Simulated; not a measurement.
# CrO2: parallel and opposed starts, part 2 of 2

Does CrO2 prefer parallel or opposed moments?

Plane-wave spin-polarised DFT; first run at PBE with U = 4.55 eV on Cr d; each input names its own settings.

So far, largest site moment (μB): step 2 (order 1, typed as ferro ++) 2.13; step 3 (start 2: antiferro q=(0,0,1/2) +−−+) 2.03; step 4 (order 3, typed as antiferro +−) 1.89.

## (5) Run 4 (antiferro q=(0,0,1/2) +−+−)

Level of this step: PBE with U = 4.55 eV on Cr d; plane-wave spin-polarised DFT, collinear, default PAW files, self-consistent single point.

The density is converged from the given moments; the state reached depends on that start.

The shells start from the occupation matrices of the lowest run so far, in the hope that the orders share one orbital state.

The cell is doubled to 12 atoms to hold this order.

Contents of input.yaml:

```yaml
crystal:
  lattice:
    - [4.4713430006, 0.0, 0.0]
    - [0.0, 4.4713430006, 0.0]
    - [0.0, 0.0, 5.990352]
  atoms:
    - { symbol: Cr, position: [0.0, 0.5, 0.11922525], spin: 3.0 }
    - { symbol: Cr, position: [0.0, 0.5, 0.61922525], spin: -3.0 }
    - { symbol: Cr, position: [0.5, 0.0, 0.38077475], spin: 3.0 }
    - { symbol: Cr, position: [0.5, 0.0, 0.88077475], spin: -3.0 }
    - { symbol: O, position: [0.701707, 0.201707, 0.12681175] }
    - { symbol: O, position: [0.701707, 0.201707, 0.62681175] }
    - { symbol: O, position: [0.298293, 0.798293, 0.12681175] }
    - { symbol: O, position: [0.298293, 0.798293, 0.62681175] }
    - { symbol: O, position: [0.201707, 0.298293, 0.37318825] }
    - { symbol: O, position: [0.201707, 0.298293, 0.87318825] }
    - { symbol: O, position: [0.798293, 0.701707, 0.37318825] }
    - { symbol: O, position: [0.798293, 0.701707, 0.87318825] }
magnetization:
  spin_polarized: true
kpoints:
  mp_grid: { grid: [6, 6, 5] }
hamiltonian:
  xc: pbe
  hubbard:
    occupation_matrices:
      a0_more:
        matrix:
          - [0.8104, 0.0, 0.0, 0.0, 0.2605]
          - [0.0, 0.6483, 0.2634, 0.0, 0.0]
          - [0.0, 0.2634, 0.6483, 0.0, 0.0]
          - [0.0, 0.0, 0.0, 0.7521, 0.0]
          - [0.2605, 0.0, 0.0, 0.0, 0.588]
      a0_less:
        matrix:
          - [0.1285, 0.0, 0.0, 0.0, -0.0935]
          - [0.0, 0.1749, -0.0788, 0.0, 0.0]
          - [0.0, -0.0788, 0.1749, 0.0, 0.0]
          - [0.0, 0.0, 0.0, 0.1048, 0.0]
          - [-0.0935, 0.0, 0.0, 0.0, 0.2111]
      a1_more:
        matrix:
          - [0.8104, 0.0, 0.0, 0.0, -0.2605]
          - [0.0, 0.6483, -0.2634, 0.0, 0.0]
          - [0.0, -0.2634, 0.6483, 0.0, 0.0]
          - [0.0, 0.0, 0.0, 0.7521, 0.0]
          - [-0.2605, 0.0, 0.0, 0.0, 0.588]
      a1_less:
        matrix:
          - [0.1285, 0.0, 0.0, 0.0, 0.0935]
          - [0.0, 0.1749, 0.0788, 0.0, 0.0]
          - [0.0, 0.0788, 0.1749, 0.0, 0.0]
          - [0.0, 0.0, 0.0, 0.1048, 0.0]
          - [0.0935, 0.0, 0.0, 0.0, 0.2111]
    sites:
      - { site: 0, l: d, u_eff: 4.55, starting_ns: [{ spin: up, occupation_matrix: a0_more }, { spin: down, occupation_matrix: a0_less }] }
      - { site: 1, l: d, u_eff: 4.55, starting_ns: [{ spin: up, occupation_matrix: a0_less }, { spin: down, occupation_matrix: a0_more }] }
      - { site: 2, l: d, u_eff: 4.55, starting_ns: [{ spin: up, occupation_matrix: a1_more }, { spin: down, occupation_matrix: a1_less }] }
      - { site: 3, l: d, u_eff: 4.55, starting_ns: [{ spin: up, occupation_matrix: a1_less }, { spin: down, occupation_matrix: a1_more }] }
    projectors: ortho-atomic
scf:
  occupations: { method: fermi_dirac, width: 0.1 }
  lower_state_search: "off"
checkpoint:
  write: ground.run
  compress: false
  write_wavefunctions: false
  write_every: 100000
```

On the command line:

```
dft run input.yaml --threads 4 --pin off --max-ram 8192MiB --backend cpu --events-out ev --progress --plain --runs-dir out
```

Numbers of over 12 decimals in the logs are rounded to 6 here.

Output:

```text
[...]
Crystal: 12 atoms, lattice volume = 119.765 Å³
Basis set: ecut = 420 eV, 2381 PW (Γ)
Bands: 70, of which v1, the nominal top of the filled ones, is band 52 counted from 1 (51 counted from 0)
Symmetry: 8 space group operations
[...]
k-points: 30 of 180 (time reversal used)
[...]
Starting moments: Σ|m| = 12 μB on 4 of 12 sites
[...]
Free energy (F): -18038.143752 eV
[...]
Internal energy: -18038.060412 eV  (E = F + TS)
E sigma→0 (E₀):  -18038.102082 eV
Entropy (-TS):   -0.083341 eV (-6.945 meV/atom)
Fermi energy:    9.269837 eV
[...]
--- Specified on-site occupations, and those of the state reported ---
  electrons in the specified blocks: 16.9652 specified, 16.8598 found
[...]
Occupation matrices written to <dir>
[key lines of the parts left out:]
SCF converged after 16 iterations
Magnetization: 0.0000 μB (52.0000 up, 52.0000 down)
```

Wall time 24 s (4 threads of Arm Neoverse V1, shared host); peak memory 0.78 GiB; 94 s of CPU time.

The program warns that the typed orbital occupations were not kept in this run.

The run ends antiferromagnetic, with moments up to 1.99 μB, 80.6 meV an atom above the first run in free energy.

## (6) Order 5, typed as antiferro q=(0,1/2,1/2) +−+−

To compare like with like, the orbital state of the lowest run so far is carried over.

The cell is doubled to 12 atoms to hold this order.

This run holds the same structure in another cell (b 4.471 → 8.943 Å, c 5.990 → 5.382 Å, α 90.0 → 33.8°).

input.yaml, the sections that differ from step 5:

```yaml
crystal:
  lattice:
    - [4.4713430006, 0.0, 0.0]
    - [0.0, 8.9426860012, 0.0]
    - [0.0, 4.4713430006, 2.995176]
  atoms:
    - { symbol: Cr, position: [0.0, 0.13077475, 0.2384505], spin: 3.0 }
    - { symbol: Cr, position: [0.0, 0.63077475, 0.2384505], spin: -3.0 }
    - { symbol: Cr, position: [0.5, 0.61922525, 0.7615495], spin: 3.0 }
    - { symbol: Cr, position: [0.5, 0.11922525, 0.7615495], spin: -3.0 }
    - { symbol: O, position: [0.701707, 0.97404175, 0.2536235] }
    - { symbol: O, position: [0.701707, 0.47404175, 0.2536235] }
    - { symbol: O, position: [0.298293, 0.27233475, 0.2536235] }
    - { symbol: O, position: [0.298293, 0.77233475, 0.2536235] }
    - { symbol: O, position: [0.201707, 0.77595825, 0.7463765] }
    - { symbol: O, position: [0.201707, 0.27595825, 0.7463765] }
    - { symbol: O, position: [0.798293, 0.97766525, 0.7463765] }
    - { symbol: O, position: [0.798293, 0.47766525, 0.7463765] }
kpoints:
  mp_grid: { grid: [6, 6, 9] }
# magnetization, hamiltonian, scf, checkpoint: as in step 5
```

Output:

```text
[...]
Crystal: 12 atoms, lattice volume = 119.765 Å³
Basis set: ecut = 420 eV, 2347 PW (Γ)
Bands: 70, of which v1, the nominal top of the filled ones, is band 52 counted from 1 (51 counted from 0)
Symmetry: 2 space group operations
[...]
k-points: 112 of 324 (time reversal used)
[...]
Starting moments: Σ|m| = 12 μB on 4 of 12 sites
[...]
Free energy (F): -18038.255961 eV
[...]
Internal energy: -18038.165560 eV  (E = F + TS)
E sigma→0 (E₀):  -18038.210760 eV
Entropy (-TS):   -0.090401 eV (-7.533 meV/atom)
Fermi energy:    9.270143 eV
[...]
--- Specified on-site occupations, and those of the state reported ---
  electrons in the specified blocks: 16.9652 specified, 16.8833 found
[...]
Occupation matrices written to <dir>
[key lines of the parts left out:]
SCF converged after 16 iterations
Magnetization: 0.0000 μB (52.0000 up, 52.0000 down)
```

The job ended after 50 s (4 threads; peak memory 1.5 GiB; 3.3 min of CPU time).

The program warns that the typed orbital occupations were not kept in this run.

The run ends antiferromagnetic, with moments up to 2.02 μB, 71.2 meV an atom above the first run in free energy.

## (7) The states side by side

Lowest of the starts tried; no proof of the ground state. Ranking, by row:

```csv
typed order,final state,order kept,energy over the lowest (meV an atom),energy (meV a magnetic atom),largest moment (μB),net moment (μB a cell),atoms
ferro ++,ferromagnetic,yes,0,0,2.13,4,6
"antiferro q=(0,0,1/2) +--+",antiferromagnetic,yes,64.51,193.5,2.027,0,12
"antiferro q=(0,1/2,1/2) +-+-",antiferromagnetic,yes,71.22,213.6,2.019,0,12
"antiferro q=(0,0,1/2) +-+-",antiferromagnetic,yes,80.57,241.7,1.988,0,12
antiferro +-,antiferromagnetic,yes,106.3,318.8,1.887,0,6
```

## (8) Check by the couplings

Couplings from a run on the lowest state (constrained moments), the nearest shells, then any above a tenth of the largest J:

```csv
pair,distance (Å),mean J (meV),range within the shell (meV)
Cr–Cr,3.00,14.2,0
Cr–Cr,3.47,17.5,0
Cr–Cr,3.53,13.1,0
Cr–Cr,4.47,1.45,0
Cr–Cr,5.38,0.777,0
Cr–Cr,5.44,0.0175,0
Cr–Cr,5.55,-0.0858,0
Cr–Cr,5.99,-0.219,0
```

With E = −Σ J e·e over ordered pairs, summed pair by pair out to 10.99 Å, the orders cost (meV a magnetic atom):

```csv
typed order,self-consistent,from the couplings
ferro ++,0.0,0.0
"antiferro q=(0,0,1/2) +--+",193.5,175.2
"antiferro q=(0,1/2,1/2) +-+-",213.6,189.0
"antiferro q=(0,0,1/2) +-+-",241.7,209.8
antiferro +-,318.8,245.5
```

## (9) Results

```yaml
lowest_state_found: ferromagnetic (typed ferro ++)
largest_site_moment_in_that_state: 2.13 μB
net_moment_a_cell_in_that_state: 4 μB
next_state: antiferromagnetic, 194 meV a magnetic atom higher
```

What this shows: Of the runs that finished, the ferromagnetic state from the start «ferro ++» lies lowest, with moments up to 2.13 μB, 194 meV a magnetic atom below the next, an antiferromagnetic state. Some runs did not keep the orbital occupations they were started from; how far that moves their energies was not tested. The couplings rank the orders as the self-consistent runs do; the largest miss is 73.3 meV, on an order at 319 meV.

To bear in mind: The k meshes of the cells are not all equivalent, which blurs small differences. Only free energies at a smearing of 0.1 eV are compared; with states at the Fermi level the differences shift at zero width. Only 5 distinct end states were reached, which is no proof of the ground state: further patterns and wavevectors are not in the ranking. The cell is a computed entry of a database, at its computed volume; whether it is the phase that this substance takes at low temperature was not checked, so the results belong to this structure alone. This state has no gap, for one spin at least. Whether the real crystal is a metal was not checked: correlation or a distortion that this level or cell lacks can open a gap in such compounds, and a U can create order in a metal.

[Logs and program files are shortened in this print: banners, set-up blocks, solver, clock and traceback lines can be left out without a mark of their own.]

[Logs are printed without paths, hosts, clocks, repeated set-up lines and the standing remarks that a program may print on its own settings, such as how far it seeks lower states.]

[Hosts, paths, dates, database ids (printed as entryN), source tags and the programs' standing remarks are cut or masked in the printed files.]

[Where a cell is said to come from a database of computed structures, the database is the Materials Project.]
